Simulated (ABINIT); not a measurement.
# A GW run on AlP (F-43m) in ABINIT, with inputs changed

A base run on AlP (F-43m), then changed inputs.

Main program and level: ABINIT 10.8.3; PBE and many-body steps on it, plane waves.

Most raw output is cut from this account.

## Step 1: Starting point

Symmetry: F-43m, No. 216, cubic system. The conventional cell has a = 5.473 Å, b = 5.473 Å, c = 5.473 Å, α = 90.00°, β = 90.00°, γ = 90.00°. Nearest to Al lie 4 P at 2.37 Å. Nearest to P lie 4 Al at 2.37 Å. Farther neighbours are not listed.

The cell and positions are those that the Materials Project relaxed with its own functionals (PBE, PBE+U or r2SCAN), kept fixed.

## Step 2: Screening, 6×6×6 mesh, 350 bands, screening to 304.8 eV

This step: ABINIT 10.8.3; RPA screening on PBE, plane waves, norm-conserving pseudopotentials.

The RPA dielectric matrix is built and inverted for each q.

The input, run.abi:

```
acell 3*1.0 Angstrom
rprim 
  -0.000000000000 2.736483713000 2.736483713000
  2.736483713000 -0.000000000000 2.736483713000
  2.736483713000 2.736483713000 -0.000000000000
ntypat 2
znucl 13 15
natom 2
typat 1 2
xred 
  0.000000000000 0.000000000000 0.000000000000
  0.750000000000 0.750000000000 0.750000000000
pp_dirpath "pseudos"
pseudos "Al.upf, P.upf"
ecut 18
ngkpt 6 6 6
nshiftk 1
shiftk 0 0 0
kptopt 1
chksymbreak 0
istwfk *1
occopt 1
irdwfk 1
optdriver 3
nband 350
ecuteps 11.2
inclvkb 2
awtr 1
symchi 1
indata_prefix "in"
outdata_prefix "out"
tmpdata_prefix "tmp"
```

Run with:

```sh
> OMP_NUM_THREADS=1 mpirun -n 4 abinit run.abi > log
```

It took 6.4 min on 4 MPI ranks of Arm Neoverse V2, shared host; peak memory 2.2 GiB; 26 min of CPU time.

Numbers from this step:

* ε∞ with local fields, on this mesh, along the program's q direction: 8.330
* the same without local fields: 9.586
* plasma frequency: 16.41 eV
* plane waves in the screening matrix: 531

Local fields lower ε∞ by 13 %.

## Step 3: Base

The self-energy is evaluated for the states that the input lists, and the levels follow from it, in one-shot runs by the linearised quasiparticle equation.

This step: G0W0 on PBE, plane waves, norm-conserving pseudopotentials.

run.abi, as its differences from that of step 2:

```diff
@@ -23,8 +23,17 @@
 irdwfk 1
-optdriver 3
+optdriver 4
 nband 350
+gwcalctyp 0
+ecutsigx 18
+symsigma 1
+nkptgw 2
+kptgw 
+  0.0000000000 0.0000000000 0.0000000000
+  0.5000000000 0.5000000000 0.0000000000
+bdgw 
+  2 8
+  3 6
 ecuteps 11.2
-inclvkb 2
-awtr 1
-symchi 1
+irdscr 1
+ppmodel 1
 indata_prefix "in"
```

Elapsed: 3.6 min, on 4 MPI ranks; peak memory 2.8 GiB.

This step gave:

```
G0W0 gap on the points computed              : 2.429 eV
starting gap on the mesh                     : 1.587 eV
k of the valence top                         : 0, 0, 0
k of the conduction bottom                   : 0.5, 0.5, 0
Z at the valence top                         : 0.764
Z at the conduction bottom                   : 0.793
least direct G0W0 gap on the computed points : 4.135 eV
```

The gap on the mesh goes from 1.59 eV to 2.43 eV, a correction of +0.84 eV.

## Step 4: Coulomb singularity

run.abi, as its differences from that of step 3:

```diff
@@ -38,2 +38,3 @@
 ppmodel 1
+gw_icutcoul 7
 indata_prefix "in"
```

Wall time 3.6 min (4 MPI ranks); peak memory 2.8 GiB; 15 min of CPU time.

Numbers from this step:

- G0W0 gap on the points computed: 2.429 eV
- starting gap on the mesh: 1.587 eV
- k of the valence top: 0, 0, 0
- k of the conduction bottom: 0.5, 0.5, 0
- Z at the valence top: 0.764
- Z at the conduction bottom: 0.793
- least direct G0W0 gap on the computed points: 4.135 eV

Against G0W0 in ABINIT (6×6×6 mesh, 350 bands, screening to 304.8 eV, Godby-Needs plasmon pole), the gap moves by +0.000 eV.

## Step 5: Side by side

Times are wall times on 4 MPI ranks of Arm Neoverse V2, shared host, good to a factor of about two. A run's time includes the screening step that it read.

```
                run   mesh  bands  screening cutoff (eV)  DFT gap (eV)  gap on the mesh (eV)  direct (eV)  ε∞ used    time
               base  6×6×6    350                  304.8         1.587                 2.429        4.135     8.33  10 min
Coulomb singularity  6×6×6    350                  304.8         1.587                 2.429        4.135     8.33  10 min
```

## Step 6: Outcome

```yaml
base: 2.429 eV
coulomb_singularity: 2.429 eV
known_limits: not at the basis limit
```

**Reading.** Coulomb singularity: no change against base (keys changed: gw_icutcoul). Bands and cutoff are finite, so the gap is not at the basis limit. The miss can reach some tenths of an eV and take either sign; the mesh is an error of its own. In the G0W0 runs levels were corrected at 2 k points alone, so a gap called «on the mesh» is the least over those, and an edge elsewhere would be missed.

[Paths, hosts, dates, memory and timing lines, banners, echoed tables and standing remarks are left out of the program output.]

[Logs are printed without paths, hosts, clocks, repeated set-up lines and the standing remarks that a program may print on its own settings, such as how far it seeks lower states.]

[Runs of the session that timed out or met a known fault of the program may be left out.]

[Hosts, paths, dates, database ids (printed as entryN), source tags and the programs' standing remarks are cut or masked in the printed files.]

[G0W0 gaps are taken among the corrected bands and points alone; a level outside them can change the order at an edge.]

[Where the unnamed code stands beside ABINIT at settings called matched, ABINIT's density can come from a denser mesh and the files from another edition; pairs whose starting gaps differed by over 0.03 eV were left out, so agreement reads better than it is.]
